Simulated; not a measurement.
# Where Zr_Be puts its levels in the gap of BeH2 (Ibam)

Charge states of Zr_Be in BeH2 (Ibam), set against the band edges. Model: a cell of 72 host atoms with 1 Be taken out and 1 Zr put in.

Method: place-levels on PBEsol runs: charge-transition levels and formation energies with image-charge correction and potential alignment at the atomic sites.

## (1) The structure

The cell holds 72 atoms: 23 Be, 1 Zr and 48 H. Cell: a = 11.555 Å, b = 8.530 Å, c = 9.625 Å, α = 78.8°, β = 46.4°, γ = 54.8°. It derives from BeH2 (space group Ibam). Nearest the centre at fractional (0.125, 0.625, 0.875): Zr5 at 0.00 Å, H37 at 1.44 Å, H65 at 1.44 Å, H33 at 1.44 Å, H28 at 1.44 Å, Be10 at 2.44 Å, Be21 at 2.44 Å, Be20 at 2.44 Å.

Known beforehand: the electronic dielectric constant, (3.63, 3.74, 3.59), and the static one, (4.37, 5.16, 5.26), computed on the host (DFPT, PBEsol).

The cell's shortest repeat is 8.0 Å.

## (2) What was run first

A transition level is the Fermi level at which two charge states cost the same, so each charge needs its own total energy, at its own relaxed structure.

Random displacements of about 0.08 Å break the site symmetry at the start, so that the relaxation can reach a distorted minimum if there is one. Forces are taken at the zone centre alone. The cell holds 1 electron more than the neutral one, with a uniform background that keeps it neutral on the whole. The electron count is odd, so at least one spin is unpaired; this run locks the moment at 1 μB.

One state's input; the others differ in charge, spin, start and seed, and in occupations where the table says so.

Contents of qm1_M1.relax/input.yaml:

```yaml
crystal:
  lattice:
    - [0.0, 8.75735956, 7.53777216]
    - [3.99332615, 0.0, 7.53777216]
    - [3.99332615, 8.75735956, 0.0]
  atoms:
    - { symbol: Be, position: [0.125, 0.625, 0.375] }
    - { symbol: Be, position: [0.375, 0.875, 0.625] }
[... 2 atom lines left out ...]
    - { symbol: Zr, position: [0.125, 0.625, 0.875] }
[... 4 atom lines left out ...]
    - { symbol: Be, position: [0.27468412, 0.72531588, 0.89340938] }
[... 2 atom lines left out ...]
    - { symbol: Be, position: [0.14340938, 0.35659062, 0.02468412] }
[... 6 atom lines left out ...]
    - { symbol: Be, position: [0.85659062, 0.64340938, 0.97531588] }
    - { symbol: Be, position: [0.22531588, 0.77468412, 0.60659062] }
[... 4 atom lines left out ...]
    - { symbol: H, position: [0.41190418, 0.24209117, 0.49854513] }
[... 1 atom line left out ...]
    - { symbol: H, position: [0.91190418, 0.74209117, 0.99854513] }
[... 3 atom lines left out ...]
    - { symbol: H, position: [0.75790883, 0.58809582, 0.15254049] }
    - { symbol: H, position: [0.24854513, 0.59745951, 0.66190418] }
[... 1 atom line left out ...]
    - { symbol: H, position: [0.74854513, 0.09745951, 0.16190418] }
[... 1 atom line left out ...]
    - { symbol: H, position: [0.09745951, 0.74854513, 0.99209117] }
[... 1 atom line left out ...]
    - { symbol: H, position: [0.59745951, 0.24854513, 0.49209117] }
[... 4 atom lines left out ...]
    - { symbol: H, position: [0.96958051, 0.53041949, 0.21069034] }
[... 1 atom line left out ...]
    - { symbol: H, position: [0.46069034, 0.53930966, 0.71958051] }
[... 2 atom lines left out ...]
    - { symbol: H, position: [0.03041949, 0.46958051, 0.78930966] }
[... 3 atom lines left out ...]
    - { symbol: H, position: [0.03930966, 0.96069034, 0.78041949] }
[... 4 atom lines left out ...]
    - { symbol: H, position: [0.40254049, 0.75145487, 0.50790883] }
[... 6 atom lines left out ...]
    - { symbol: H, position: [0.24209117, 0.41190418, 0.84745951] }
[... 1 atom line left out ...]
    - { symbol: H, position: [0.74209117, 0.91190418, 0.34745951] }
[... 1 atom line left out ...]
    - { symbol: H, position: [0.08809582, 0.25790883, 0.00145487] }
[... 2 atom lines left out ...]
    - { symbol: H, position: [0.83809582, 0.00790883, 0.75145487] }
  host:
    repeats: [1, 1, 1]
    atoms:
      - { symbol: Be, position: [0.125, 0.625, 0.375] }
      - { symbol: Be, position: [0.375, 0.875, 0.625] }
      # ... 70 more atoms of the perfect host
total_charge: -1
basis:
  ecutwfc: 420
  xc_grid: 2
hamiltonian:
  xc: pbesol
kpoints:
  mp_grid: { grid: [1, 1, 1] }
magnetization:
  spin_polarized: true
  initial_magnetization: 1
  spin_locking: { lock_magnetization: hard }
scf:
  occupations: { method: fixed }
  max_iter: 80
output:
  forces: true
  charged_corrections:
    epsilon: [3.63, 3.74, 3.59]
    static_epsilon: [4.37, 5.16, 5.26]
    defect_position: [0.125, 0.625, 0.875]
relax:
  f_tol: 0.02
  max_steps: 80
  random_displacement: { amplitude: 0.08, seed: 4187 }
checkpoint:
  write: "../qm1_M1.relax.run"
  compress: false
  write_wavefunctions: true
  write_every: 100000
```

The run is started by

```
$ dft run input.yaml --threads 2 --pin off --max-ram 3768MiB --backend cpu --events-out ev --progress --plain --runs-dir out
```

The run of this state that the levels use, under PBEsol:

Contents of qm1_M1.point/input.yaml:

```yaml
crystal:
  checkpoint: "../qm1_M1.relax.run"
  host: checkpoint
total_charge: -1
basis:
  ecutwfc: 420
  xc_grid: 2
hamiltonian:
  xc: pbesol
kpoints:
  mp_grid: { grid: [1, 1, 1] }
magnetization:
  spin_polarized: true
  initial_magnetization: 1
  spin_locking: { lock_magnetization: hard }
scf:
  occupations: { method: fixed }
  max_iter: 80
output:
  forces: true
  eigenvalues: true
  charged_corrections:
    epsilon: [3.63, 3.74, 3.59]
    static_epsilon: [4.37, 5.16, 5.26]
    defect_position: [0.125, 0.625, 0.875]
  eigenstates: { localisation: true }
  populations: true
  efg: {}
checkpoint:
  read: "../qm1_M1.relax.run"
  write: "../qm1_M1.point.run"
  compress: false
  write_wavefunctions: false
  write_every: 100000
```

The run is started by

```
$ dft run input.yaml --threads 2 --pin off --max-ram 3768MiB --backend cpu --events-out ev --progress --plain --runs-dir out
```

Relaxations under PBEsol at the zone centre alone; times on 2 threads of Arm Neoverse V2, shared host:

| charge | moment (μB) | occupations | outcome | steps | largest displacement against the far atoms (Å) | time |
| --- | --- | --- | --- | --- | --- | --- |
| −1 | 1 | fixed | converged | 7 | 0.51 | 46 s |
| 0 | 0 | fixed | converged | 14 | 0.84 | 37 s |
| +1 | 1 | fixed | converged | 11 | 0.80 | 63 s |
| +2 | 0 | fixed | converged | 26 | 1.03 | 65 s |

Single points under PBEsol at the zone centre alone; times on 2 threads of Arm Neoverse V2, shared host:

| charge | moment (μB) | occupations | outcome | time |
| --- | --- | --- | --- | --- |
| −1 | 1 | fixed | converged | 15 s |
| 0 | 0 | fixed | converged | 2.8 s |
| +1 | 1 | fixed | converged | 15 s |
| +2 | 0 | fixed | converged | 2.9 s |

Distances (Å) from Zr5 to the nearest atoms after relaxation with PBEsol:

| charge | moment (μB) | 1. | 2. | 3. | 4. | 5. | 6. |
| --- | --- | --- | --- | --- | --- | --- | --- |
| −1 | 1 | H 1.93 | H 1.93 | H 1.93 | H 1.93 | H 2.38 | H 2.38 |
| 0 | 0 | H 1.90 | H 1.90 | H 1.95 | H 1.96 | H 2.17 | H 2.17 |
| +1 | 1 | H 1.90 | H 1.90 | H 1.94 | H 1.94 | H 2.17 | H 2.17 |
| +2 | 0 | H 1.88 | H 1.88 | H 1.90 | H 1.92 | H 2.10 | H 2.19 |

## (3) Placing the levels, PBEsol

A charged cell interacts with its images and the background, and its potential has another zero than the host's. place-levels removes the first by a point-charge model, screened by the static dielectric constant since the ions have relaxed around the charge, and the second by comparing potentials at atoms far from the defect.

The host is a run of the defect-free crystal in the same cutoffs, grids and k-points, so that basis and sampling errors cancel in part in the differences. Chemical potentials are energies per atom of Be (hcp) and Zr (hcp), run with the same functional and cutoff.

Contents of levels.point.yaml:

```yaml
host:
  run: host.point.run
states: [qm1_M1.point.run, q0.point.run, qp1_M1.point.run, qp2.point.run]
geometry_from:
  qm1_M1.point.run: qm1_M1.relax.run
  q0.point.run: q0.relax.run
  qp1_M1.point.run: qp1_M1.relax.run
  qp2.point.run: qp2.relax.run
  host.point.run: host.relax.run
chemical_potentials:
  Be:
    energy: -90.352386
    dataset: <sha256 of the dataset>
  Zr:
    energy: -4128.634896
    dataset: "<sha256 of the dataset>"
```

The run is started by

```
$ dft place-levels levels.point.yaml -- --threads 2 --pin off --max-ram 3768MiB
```

Run time: 0.28 s. Hardware: 2 threads of Arm Neoverse V2, shared host.

Planned after this: another choice.

**Question.** What will these runs give for the level (plus 2/plus 1), level (plus 1/0) and level (0/minus 1)?

Of the charges placed (−1, 0, +1 and +2), the lowest changes at 1.65 eV (+2/+1), 2.81 eV (+1/0) and 4.39 eV (0/−1) above the valence top, in a gap of 5.00 eV. (+2/+1) lies nearer to a band edge than the share of the finite-size correction in it (1.89 eV), and that correction holds for a localised charge alone. Charges above +2 and below −1 were not placed, so these runs say nothing of levels that involve them.

- level (plus 2/plus 1): 1.65 eV above the valence top
- level (plus 1/0): 2.81 eV above the valence top
- level (0/minus 1): 4.39 eV above the valence top
- lowest of the charges placed, just above the valence top (0.02 eV): +2
- lowest of the charges placed, just below the conduction bottom (0.02 eV): −1
- lowest formation energy at mid-gap of the charges run, elemental references: 1.14 eV

States placed: +2 at 0 μB; +1 at 1 μB; 0 at 0 μB; −1 at 1 μB. Other spin states or structures, where not listed, weren't placed. Corrections reach 2.9 eV, so the cell is small for these charges and their levels are rough. Zr is taken at its element; compounds, which aren't counted here, bound the chemical potentials and would shift these formation energies. The host's edges are those of its k-mesh, which holds the zone centre of the supercell; an edge off that mesh would narrow the gap. The program doubts the alignment of potentials for at least one state, a sign that the cell is small. What this leaves open: sampling at the zone centre alone can move energies of charged and open-shell states by tenths of an eV or more in cells of this size; the images are only 8.0 Å apart; PBEsol makes the gap too small and tends to spread out bound carriers.

[Logs are printed without paths, hosts, clocks, repeated set-up lines and the standing remarks that a program may print on its own settings, such as how far it seeks lower states.]

[Hosts, paths, dates, database ids (printed as entryN), source tags and the programs' standing remarks are cut or masked in the printed files.]

[Where a table of states has a column of steps, it counts the stored structures, which are thinned; the runs took as many ionic steps or more.]

[A defect's name tells the site on which it was built; relaxed atoms can leave that site.]

[For some hosts the program warned that the k-mesh of the response run may be too coarse for force constants and the static dielectric constant; such warnings are not shown here.]
